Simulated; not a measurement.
# V_F (site 2) (+1) in a 36-atom cell of Ba2ZnF6 (I4/mmm)

Wanted: the geometry of V_F (site 2) at charge +1 in Ba2ZnF6 (I4/mmm), and the states that it brings. We take a cell of 36 host atoms with 1 F taken out.

Calculated with an electronic-structure code; plane-wave PAW DFT, PBEsol; relaxation and single points of a defect supercell at fixed charge in a uniform background.

**1. Set-up**

The cell holds 35 atoms: 8 Ba, 4 Zn and 23 F. Its edges and angles: a = 8.216 Å, b = 8.216 Å, c = 8.441 Å, α = 104.1°, β = 104.1°, γ = 90.0°. It derives from Ba2ZnF6 (space group I4/mmm). Nearest the centre at fractional (0.691, 0.687, 0.758): Zn30 at 1.92 Å, F32 at 2.85 Å, F35 at 2.85 Å, F24 at 2.85 Å, F18 at 2.86 Å, F34 at 2.89 Å, F17 at 2.89 Å, F25 at 2.90 Å. The cell carries charge +1.

The host's dielectric constants go in as inputs: (2.72, 2.72, 2.66) for the electrons alone, (22.51, 22.51, 20.31) with the ions, computed on the host (DFPT, PBEsol).

The cell's shortest repeat is 8.2 Å. The defect is built on the structure that the defect-free cell relaxes to from random displacements, which lies below the symmetric one at these k-points.

**2. Relaxing the atoms, PBEsol**

Each atom starts 0.05 Å or so off its site in a random direction. Forces are taken at one point at (¼, ¼, ¼). The cell holds 1 electron fewer than the neutral one, with a uniform background that keeps it neutral on the whole.

Input file qp1.relax/input.yaml:

```yaml
crystal:
  lattice:
    - [0.0, -8.21559587, 0.0]
    - [8.21559587, 0.0, 0.0]
    - [-2.05389897, 2.05389897, 7.92570126]
  atoms:
    - { symbol: Ba, position: [0.42449292, 0.42372531, 0.69717259] }
    - { symbol: Ba, position: [0.07550339, 0.07629088, 0.30283903] }
    - { symbol: Zn, position: [0.24999362, 0.25000226, 1.09e-06] }
    - { symbol: F, position: [0.30910743, 0.31325108, 0.24190151] }
    - { symbol: F, position: [0.19086306, 0.18674865, 0.75810477] }
    - { symbol: F, position: [0.30941277, 0.00106619, 0.00302223] }
    - { symbol: F, position: [0.12640597, 0.37646796, 0.50114176] }
    - { symbol: F, position: [0.37359373, 0.12353315, 0.49887172] }
    - { symbol: F, position: [-0.00067031, 0.19093138, -0.00151678] }
    - { symbol: Ba, position: [0.4235326, 0.92453534, 0.69713505] }
    - { symbol: Ba, position: [0.07647369, 0.57545742, 0.30285954] }
    - { symbol: Zn, position: [0.25000229, 0.75000715, -1.253e-05] }
    - { symbol: F, position: [0.31193903, 0.80819072, 0.24187519] }
    - { symbol: F, position: [0.18808697, 0.69182675, 0.75809978] }
    - { symbol: F, position: [0.19058629, 0.49894162, -0.003027] }
    - { symbol: F, position: [0.12346407, 0.87353578, 0.49881178] }
    - { symbol: F, position: [0.3765601, 0.62645533, 0.50118077] }
    - { symbol: F, position: [0.00070754, 0.80911599, 0.00164194] }
    - { symbol: Ba, position: [0.92350755, 0.42450571, 0.69709893] }
    - { symbol: Ba, position: [0.5764676, 0.07547275, 0.30290059] }
    - { symbol: Zn, position: [0.74999841, 0.24999474, 4.64e-06] }
    - { symbol: F, position: [0.81190791, 0.30866623, 0.24190765] }
    - { symbol: F, position: [0.68806545, 0.19134318, 0.75810205] }
    - { symbol: F, position: [0.690696, -0.0009002, -0.00243644] }
    - { symbol: F, position: [0.62343483, 0.3735403, 0.49897182] }
    - { symbol: F, position: [0.87654252, 0.126448, 0.50101905] }
    - { symbol: F, position: [0.50066766, 0.3090436, 0.00151552] }
    - { symbol: Ba, position: [0.92451072, 0.9237064, 0.69708255] }
    - { symbol: Ba, position: [0.57548892, 0.57628232, 0.30290127] }
    - { symbol: Zn, position: [0.75000952, 0.75000277, 7.29e-06] }
    - { symbol: F, position: [0.80911736, 0.81283622, 0.24189965] }
    - { symbol: F, position: [0.80931844, 0.50089527, 0.00244543] }
    - { symbol: F, position: [0.62636242, 0.87646123, 0.5010494] }
    - { symbol: F, position: [0.873652, 0.62352976, 0.4989561] }
    - { symbol: F, position: [0.49930854, 0.69090361, -0.00164405] }
  host:
    repeats: [1, 1, 1]
    atoms:
      - { symbol: Ba, position: [0.42449292, 0.42372531, 0.69717259] }
      - { symbol: Ba, position: [0.07550339, 0.07629088, 0.30283903] }
      # ... 34 more atoms of the perfect host
total_charge: 1
basis:
  ecutwfc: 420
  xc_grid: 2
hamiltonian:
  xc: pbesol
  pseudopotentials: { kind: paw, paw: { folder: soft_1 }, xc_functional: pbe }
kpoints:
  mp_grid: { grid: [1, 1, 1], shift: [0.25, 0.25, 0.25] }
scf:
  occupations: { method: fixed }
  max_iter: 60
output:
  forces: true
  charged_corrections:
    epsilon: [2.72, 2.72, 2.66]
    static_epsilon: [22.51, 22.51, 20.31]
    defect_position: [0.690889, 0.687185, 0.758116]
relax:
  f_tol: 0.02
  max_steps: 80
  random_displacement: { amplitude: 0.05, seed: 8224 }
checkpoint:
  write: "../qp1.relax.run"
  compress: false
  write_wavefunctions: true
  write_every: 100000
```

The run is started by

```bash
> dft run input.yaml --threads 4 --pin off --max-ram 15073MiB --backend cpu --events-out ev --progress --plain --runs-dir out
```

Numbers of over 12 decimals in the logs are rounded to 6 here.

Output:

```text
[... repeated set-up lines and file paths are left out, and long positions are rounded to six places ...]
Engine: dft, aarch64-unknown-linux-gnu
Pseudopotentials: kind: paw
Pseudopotential: Ba, paw, valence charge 10, recommended cutoff 420 eV (normal), soft_1/Ba.paw
Pseudopotential: Zn, paw, valence charge 12, recommended cutoff 420 eV (normal), soft_1/Zn.paw
Pseudopotential: F, paw, valence charge 7, recommended cutoff 420 eV (normal), soft_1/F.paw
Functional definition: PBEsol
  exchange = pbesol_x
  correlation = pbesol_c
Crystal: 35 atoms, lattice volume = 534.953 Å³
Basis set: ecut = 420 eV, 10469 PW (Γ), exchange–correlation on 120×120×120 points (8 copies of the dense FFT grid, shifted against one another)
Bands: 179, of which v1, the nominal top of the filled ones, is band 144 counted from 1 (143 counted from 0)
Symmetry: 1 space group operations
k-points: 1
Non-local potential: Ba, projectors of the file, l = 0: 3, l = 1: 2, l = 2: 2, l = 3: 2
Non-local potential: Zn, projectors of the file, l = 0: 2, l = 1: 2, l = 2: 3, l = 3: 1
Non-local potential: F, projectors of the file, l = 0: 2, l = 1: 2, l = 2: 1
PAW form: soft (Blöchl's): semilocal exchange-correlation on the pseudo side does not see the compensation charge
PAW frozen core: Ba, regenerated for the run's functional, and the local potential with it (the file was generated under x = pbe(κ = 0.804, μ = 0.219515), c = pbe(β = 0.066725))
PAW frozen core: Zn, regenerated for the run's functional, and the local potential with it (the file was generated under x = pbe(κ = 0.804, μ = 0.219515), c = pbe(β = 0.066725))
PAW frozen core: F, regenerated for the run's functional, and the local potential with it (the file was generated under x = pbe(κ = 0.804, μ = 0.219515), c = pbe(β = 0.066725))
PAW one-centre angular grid: Ba, 194 points (default); XC on 64 Gauss nodes
PAW one-centre angular grid: Zn, 590 points (default); XC on 64 Gauss nodes
PAW one-centre angular grid: F, 110 points (default); XC on 64 Gauss nodes
Initial density: superposition of atomic densities (chi_scale 0.1, normalization cell, long waves kept (reshape's long-wave potential 0.22 eV rms))
Initial wavefunctions: pseudopotential atomic-orbital guess
Functional: x = pbesol(κ = 0.804, μ = 0.123457), c = pbesol(β = 0.046)
SCF iter   1: F=—  HF=-78535.295998 eV  |F-HF|=—  |Δ(HF+E_count)|=         —  Δρ=1.76e-1  dr2=1.37e2  ethr=3.10e-3  ⟨swp⟩=6.0  Hψ=674  notcnv=0  defer=33
preconditioner: auto → Resta (q_TF=auto, 2.461 Å⁻¹)  ε∞=4.7  [insulator: Δε(μ)=1.657 eV  Ē_g=13.693 eV  n_scr=132 (ndim 8)  ℏωp=26.5 eV  f_vac=0.000  ε∞_Penn≈4.7]
SCF iter   2: F=—  HF=-78500.822994 eV  |F-HF|=—  |Δ(HF+E_count)|=    3.45e1  Δρ=5.88e-2  dr2=1.35e1  ethr=3.10e-3  ⟨swp⟩=4.0  Hψ=435  notcnv=0  defer=31
SCF iter   3: F=—  HF=-78497.308119 eV  |F-HF|=—  |Δ(HF+E_count)|=    3.51e0  Δρ=2.23e-2  dr2=4.51e0  ethr=3.10e-3  ⟨swp⟩=2.0  Hψ=329  notcnv=0  defer=31
SCF iter   4: F=—  HF=-78495.909368 eV  |F-HF|=—  |Δ(HF+E_count)|=    1.40e0  Δρ=1.17e-2  dr2=6.46e-1  ethr=1.57e-3  ⟨swp⟩=3.0  Hψ=311  notcnv=0  defer=33
SCF iter   5: F=—  HF=-78495.785750 eV  |F-HF|=—  |Δ(HF+E_count)|=   1.24e-1  Δρ=4.78e-3  dr2=1.21e-1  ethr=2.24e-4  ⟨swp⟩=4.0  Hψ=242  notcnv=0  defer=33
SCF iter   6: F=—  HF=-78495.729656 eV  |F-HF|=—  |Δ(HF+E_count)|=   5.61e-2  Δρ=2.00e-3  dr2=1.49e-2  ethr=4.21e-5  ⟨swp⟩=4.0  Hψ=312  notcnv=0  defer=33
SCF iter   7: F=—  HF=-78495.731310 eV  |F-HF|=—  |Δ(HF+E_count)|=   1.65e-3  Δρ=1.04e-3  dr2=3.56e-3  ethr=5.18e-6  ⟨swp⟩=3.0  Hψ=283  notcnv=0  defer=33
SCF iter   8: F=—  HF=-78495.732556 eV  |F-HF|=—  |Δ(HF+E_count)|=   1.25e-3  Δρ=7.05e-4  dr2=1.59e-3  ethr=1.24e-6  ⟨swp⟩=2.0  Hψ=316  notcnv=0  defer=33
SCF iter   9: F=—  HF=-78495.732142 eV  |F-HF|=—  |Δ(HF+E_count)|=   4.14e-4  Δρ=1.32e-4  dr2=7.52e-5  ethr=5.54e-7  ⟨swp⟩=2.0  Hψ=327  notcnv=0  defer=33
SCF iter  10: F=—  HF=-78495.732191 eV  |F-HF|=—  |Δ(HF+E_count)|=   4.94e-5  Δρ=9.34e-5  dr2=3.30e-5  ethr=2.61e-8  ⟨swp⟩=2.0  Hψ=285  notcnv=0  defer=33
SCF iter  11: F=-78495.732200 eV  HF=-78495.732196 eV  |F-HF|=3.96e-6  |Δ(HF+E_count)|=   5.13e-6  Δρ=3.49e-5  dr2=6.44e-6  ethr=3.47e-9  ⟨swp⟩=3.0  Hψ=613  notcnv=0
SCF 1 converged in 11 iterations: F = -78495.732200 eV  dr2 = 6.44e-6
  greatest PAW one-centre occupation: 0.994 electrons in one spin orbital (limit 2), on the Zn atom at site 29 (counted from 0), in its partial waves of l = 2
relax step   1: F+E_penalty+E_count = -78495.73220025 eV  Δ(F+E_penalty+E_count) = +0.000e0 eV  max|allowed force component| = 1.539e0 eV/Å  Δτ_max = 0.0000 Å  (11 SCF iters, dr2 threshold 1.00e-5 eV, accepted)
[... the SCF cycles and remarks between the steps are left out from here to the last step ...]
relax step   2: F+E_penalty+E_count = -78496.28263176 eV  Δ(F+E_penalty+E_count) = -5.504e-1 eV  max|allowed force component| = 1.283e0 eV/Å  Δτ_max = 0.1949 Å  (7 SCF iters, dr2 threshold 1.00e-4 eV, accepted)
relax step   3: F+E_penalty+E_count = -78496.78144447 eV  Δ(F+E_penalty+E_count) = -4.988e-1 eV  max|allowed force component| = 3.827e-1 eV/Å  Δτ_max = 0.2000 Å  (6 SCF iters, dr2 threshold 1.00e-4 eV, accepted)
relax step   4: F+E_penalty+E_count = -78496.84828942 eV  Δ(F+E_penalty+E_count) = -6.684e-2 eV  max|allowed force component| = 1.342e-1 eV/Å  Δτ_max = 0.2000 Å  (7 SCF iters, dr2 threshold 1.30e-5 eV, accepted)
relax step   5: F+E_penalty+E_count = -78496.86403127 eV  Δ(F+E_penalty+E_count) = -1.574e-2 eV  max|allowed force component| = 3.372e-2 eV/Å  Δτ_max = 0.1652 Å  (8 SCF iters, dr2 threshold 1.60e-6 eV, accepted)
relax step   6: F+E_penalty+E_count = -78496.86700273 eV  Δ(F+E_penalty+E_count) = -2.971e-3 eV  max|allowed force component| = 4.781e-3 eV/Å  Δτ_max = 0.0602 Å  (7 SCF iters, accepted)
SCF iter   1: F=—  HF=-78496.868688 eV  |F-HF|=—  |Δ(HF+E_count)|=         —  Δρ=1.77e-3  dr2=6.45e-3  ethr=2.38e-5  ⟨swp⟩=5.0  Hψ=387  notcnv=0  defer=33
SCF iter   2: F=—  HF=-78496.866838 eV  |F-HF|=—  |Δ(HF+E_count)|=   1.85e-3  Δρ=7.98e-4  dr2=1.32e-3  ethr=2.24e-6  ⟨swp⟩=2.0  Hψ=274  notcnv=0  defer=33
SCF iter   3: F=—  HF=-78496.866554 eV  |F-HF|=—  |Δ(HF+E_count)|=   2.84e-4  Δρ=1.17e-4  dr2=3.46e-5  ethr=4.59e-7  ⟨swp⟩=2.0  Hψ=287  notcnv=0  defer=33
SCF iter   4: F=—  HF=-78496.867241 eV  |F-HF|=—  |Δ(HF+E_count)|=   6.87e-4  Δρ=6.80e-5  dr2=1.55e-5  ethr=1.20e-8  ⟨swp⟩=2.0  Hψ=286  notcnv=0  defer=29
SCF iter   5: F=—  HF=-78496.867239 eV  |F-HF|=—  |Δ(HF+E_count)|=   2.03e-6  Δρ=1.21e-5  dr2=8.27e-7  ethr=5.38e-9  ⟨swp⟩=2.0  Hψ=286  notcnv=0  defer=29
SCF iter   6: F=—  HF=-78496.867240 eV  |F-HF|=—  |Δ(HF+E_count)|=   5.52e-7  Δρ=1.07e-5  dr2=3.24e-7  ethr=3.47e-11  ⟨swp⟩=5.0  Hψ=671  notcnv=0
SCF iter   7: F=-78496.867239 eV  HF=-78496.867239 eV  |F-HF|=6.33e-9  |Δ(HF+E_count)|=   1.05e-7  Δρ=1.96e-6  dr2=1.23e-8  ethr=3.47e-11  ⟨swp⟩=3.0  Hψ=645  notcnv=0
SCF 7 converged in 7 iterations: F = -78496.867239 eV  dr2 = 1.23e-8
relax step   7: F+E_penalty+E_count = -78496.86723949 eV  Δ(F+E_penalty+E_count) = -2.368e-4 eV  max|allowed force component| = 5.119e-3 eV/Å  Δτ_max = 0.0284 Å  (7 SCF iters, accepted)
NSCF: frozen V_eff on 1 k-points
the band table was solved once a step of the walk had ended and its energy, with any forces and stress, was formed, with the checks that follow a solve (872 applications of the Hamiltonian). They found nothing against the state; [...]
SCF converged after 7 iterations
Free energy (F): -78496.867239 eV
Harris-Foulkes:  -78496.867239 eV  (|F-HF|=6.33e-9)
Internal energy: -78496.867239 eV  (E = F + TS)
E sigma→0 (E₀):  -78496.867239 eV
Fermi energy:    5.356262 eV
--- Per-component energies (eV) ---
  E_band       = -616.507311
  E_kinetic    = 6397.359665
  E_local      = -24690.560854  (includes V_loc(G=0)·N_el)
  E_nonlocal   = 6080.377529
  E_hartree    = 9394.707385
  E_xc         = -3628.059987
  E_vxc        = -3482.590487  (∫ρ·V_xc dr)
  E_paw        = -52889.071207  (= ΣΔE_a)
  E_vpaw       = -3710.522051  (= ΣTr[D̂ρ^β])
  E_aug_tail   = 0.015023  (compensation charges beyond the density's cutoff)
  E_ewald      = -19167.011898
  E_core_change = 5.377105  (= ΣΔE_core)
  E_smearing   = -0.000000  (= −TS)
  E_closure    = 0.000000  (closes the sum)
  E_deformation_potential = 16.132442  (in the stress; not in F)
  Σ components = -78496.867239   (vs F -78496.867239, Δ=0.00e0)
--- Forces (eV/Å), atoms counted from 1 ---
  atom   1  Ba     0.00319359     0.00029074    -0.00220272
  atom   2  Ba     0.00252200    -0.00068001     0.00016139
  atom   3  Zn    -0.00258891     0.00052446     0.00506222
  atom   4  F      0.00043483     0.00020338    -0.00356036
  atom   5  F      0.00251525    -0.00037832     0.00080557
  atom   6  F     -0.00323772    -0.00036077     0.00226159
  atom   7  F     -0.00189528     0.00220142     0.00132006
  atom   8  F     -0.00055245    -0.00083910    -0.00187642
  atom   9  F      0.00081571     0.00187333    -0.00281665
  atom  10  Ba    -0.00273530     0.00265670    -0.00188774
  atom  11  Ba    -0.00212581    -0.00243413    -0.00170448
  atom  12  Zn     0.00243205     0.00307944    -0.00229129
  atom  13  F      0.00047331    -0.00004520    -0.00005725
  atom  14  F     -0.00000965    -0.00104464     0.00228942
  atom  15  F      0.00127350    -0.00237214    -0.00216193
  atom  16  F      0.00187906     0.00043104     0.00165946
  atom  17  F      0.00239924    -0.00181166     0.00076840
  atom  18  F     -0.00161715     0.00466875    -0.00272862
  atom  19  Ba     0.00278854     0.00233575    -0.00149084
  atom  20  Ba     0.00400358     0.00355725     0.00025022
  atom  21  Zn     0.00082850    -0.00195422     0.00347999
  atom  22  F     -0.00090604     0.00033736    -0.00363094
  atom  23  F     -0.00081789     0.00095374     0.00329725
  atom  24  F     -0.00511706    -0.00437087    -0.00073797
  atom  25  F     -0.00083927    -0.00263516     0.00218035
  atom  26  F      0.00016188    -0.00063029    -0.00002054
  atom  27  F     -0.00107811     0.00098079    -0.00007270
  atom  28  Ba    -0.00475932    -0.00142706    -0.00068631
  atom  29  Ba    -0.00054859     0.00095865     0.00281919
  atom  30  Zn     0.00302942     0.00041591     0.00408252
  atom  31  F      0.00009948    -0.00292673    -0.00499638
  atom  32  F      0.00058076    -0.00065879     0.00176350
  atom  33  F     -0.00031182    -0.00072948    -0.00414121
  atom  34  F      0.00057691     0.00251329     0.00357962
  atom  35  F     -0.00079902    -0.00268505     0.00132972
  max |Σ_I F_I| component: 6.82e-5 eV/Å
--- Charged-cell corrections in eV (Makov–Payne, q = +1.000 e, ε = [22.510, 22.510, 20.310]) ---
  F (periodic)     = -78496.867239  (uncorrected; the corrections below are reported, never added to it)
  E_corr1          = +0.116268  (monopole, q²α_M/2ε̄L, of the cell on which ε is isotropic)
  F Makov-Payne    = -78496.750971  (F + E_corr1; no measured alignment; for a localised charge, not one spread in a band: unchecked)
  no potential alignment in this run, which stands beside a crystal: run the host's input off dft write-host-input, and read the two finished runs by dft place-levels (neither reads a slab, a wire or a sheet, whose cell leaves a vacuum)
--- Band table (eV) ---
  k-point 0: bands = ["-18.5415", "-18.4242", "-18.3890", "-18.3020", [... 171 left out ...] "14.9472", "14.9948", "15.0489", "15.1088"]
--- Relaxed structure (7 steps of the walk, 7 accepted, 0 SCFs on fresh bases) ---
  F+E_penalty+E_count = -78496.86723949 eV   max|allowed force component| = 5.119e-3 eV/Å
  atoms:
    - { symbol: Ba, position: [0.424071, 0.411970, 0.702822] }
    - { symbol: Ba, position: [0.079262, 0.079925, 0.293507] }
    - { symbol: Zn, position: [0.252497, 0.255663, 0.005949] }
    - { symbol: F, position: [0.309287, 0.323870, 0.248190] }
    - { symbol: F, position: [0.194212, 0.183893, 0.761353] }
    - { symbol: F, position: [0.295451, 0.006888, 0.017823] }
    - { symbol: F, position: [0.129591, 0.372344, 0.501362] }
    - { symbol: F, position: [0.370846, 0.118528, 0.495183] }
    - { symbol: F, position: [-0.001846, 0.209296, -0.005085] }
    - { symbol: Ba, position: [0.416718, 0.931110, 0.706704] }
    - { symbol: Ba, position: [0.083140, 0.578439, 0.318968] }
    - { symbol: Zn, position: [0.249813, 0.750198, -0.005447] }
    - { symbol: F, position: [0.327383, 0.795859, 0.233341] }
    - { symbol: F, position: [0.176656, 0.703964, 0.756385] }
    - { symbol: F, position: [0.202110, 0.501136, -0.010551] }
    - { symbol: F, position: [0.125102, 0.877874, 0.490874] }
    - { symbol: F, position: [0.387100, 0.629343, 0.524175] }
    - { symbol: F, position: [-0.016802, 0.797706, -0.008336] }
    - { symbol: Ba, position: [0.935328, 0.413440, 0.699713] }
    - { symbol: Ba, position: [0.576083, 0.070589, 0.313483] }
    - { symbol: Zn, position: [0.748661, 0.253231, -0.003560] }
    - { symbol: F, position: [0.818225, 0.336382, 0.234780] }
    - { symbol: F, position: [0.685271, 0.178970, 0.757168] }
    - { symbol: F, position: [0.708500, -0.003839, 0.004929] }
    - { symbol: F, position: [0.629593, 0.374728, 0.513321] }
    - { symbol: F, position: [0.878276, 0.123249, 0.488254] }
    - { symbol: F, position: [0.502384, 0.302220, 0.005142] }
    - { symbol: Ba, position: [0.933700, 0.933443, 0.696145] }
    - { symbol: Ba, position: [0.577590, 0.572470, 0.316450] }
    - { symbol: Zn, position: [0.750627, 0.755715, 0.013016] }
    - { symbol: F, position: [0.794535, 0.789822, 0.251605] }
    - { symbol: F, position: [0.767308, 0.508446, -0.055941] }
    - { symbol: F, position: [0.628707, 0.871439, 0.521929] }
    - { symbol: F, position: [0.872491, 0.626423, 0.522064] }
    - { symbol: F, position: [0.500862, 0.715091, -0.056288] }
```

It took 30 s on 4 threads of Arm Neoverse V2, shared host; peak memory 0.91 GiB; 1.9 min of CPU time.

The steps of the relaxation:

```csv
step,energy less that of the first step (eV),largest force component (eV/Å)
1,0.0000,1.5387
2,-0.5504,1.2831
3,-1.0492,0.3827
4,-1.1161,0.1342
5,-1.1318,0.0337
6,-1.1348,0.0048
7,-1.1350,0.0051
```

The atoms that moved most (Å, from the sites as typed, ahead of the random displacement, the mean shift of all atoms taken out):

```
atom      dx      dy      dz  length
 F32   0.174   0.226  -0.464   0.545
 F35   0.303  -0.125  -0.435   0.544
 F31  -0.217   0.140   0.075   0.269
 F22   0.234  -0.066  -0.058   0.250
 F34  -0.032   0.057   0.181   0.193
 F33  -0.092   0.024   0.164   0.190
 F17  -0.032  -0.039   0.181   0.187
  F6   0.009   0.146   0.116   0.186
```

The relaxed structure:

```xyz
35
Lattice="0.0000 -8.2156 0.0000 8.2156 0.0000 0.0000 -2.0539 2.0539 7.9257" Properties=species:S:1:pos:R:3 pbc="T T T"
Ba    1.9411   -2.0405    5.5704
Ba    0.0538   -0.0483    2.3263
Zn    2.0882   -2.0622    0.0472
F     2.1510   -2.0312    1.9671
F    -0.0529   -0.0318    6.0343
F     0.0200   -2.3907    0.1413
F     2.0293   -0.0349    3.9736
F    -0.0433   -2.0297    3.9247
F     1.7299    0.0047   -0.0403
Ba    6.1981   -1.9721    5.6011
Ba    4.0971   -0.0279    2.5280
Zn    6.1745   -2.0635   -0.0432
F     6.0592   -2.2104    1.8494
F     4.2299    0.1022    5.9949
F     4.1388   -1.6821   -0.0836
F     6.2041   -0.0196    3.8905
F     4.0938   -2.1037    4.1545
F     6.5708    0.1209   -0.0661
Ba    1.9595   -6.2471    5.5457
Ba   -0.0639   -4.0890    2.4846
Zn    2.0878   -6.1580   -0.0282
F     2.2814   -6.2400    1.8608
F    -0.0848   -4.0748    6.0011
F    -0.0417   -5.8106    0.0391
F     2.0243   -4.1182    4.0684
F     0.0097   -6.2127    3.8698
F     2.4724   -4.1168    0.0408
Ba    6.2390   -6.2411    5.5174
Ba    4.0532   -4.0953    2.5081
Zn    6.1819   -6.1401    0.1032
F     5.9721   -6.0108    1.9941
F     4.2921   -6.4188   -0.4434
F     6.0874   -4.0932    4.1367
F     4.0742   -6.0958    4.1377
F     5.9905   -4.2305   -0.4461
```

The largest force component ends at 0.0051 eV/Å, within the tolerance of 0.02 eV/Å. The energy fell by 1.14 eV, counted from the randomly displaced start.

Neighbours of the ideal centre at the end:

```csv
atom,distance (Å)
Zn30,2.021
F32,2.378
F35,2.441
F18,2.702
F34,2.722
F17,2.738
F33,2.739
F25,2.833
F24,2.843
```

(Part 1 of 2 ends here.)

[Logs are printed without paths, hosts, clocks, repeated set-up lines and the standing remarks that a program may print on its own settings, such as how far it seeks lower states.]

[Hosts, paths, dates, database ids (printed as entryN), source tags and the programs' standing remarks are cut or masked in the printed files.]

[A defect's name tells the site on which it was built; relaxed atoms can leave that site.]

[For some hosts the program warned that the k-mesh of the response run may be too coarse for force constants and the static dielectric constant; such warnings are not shown here.]
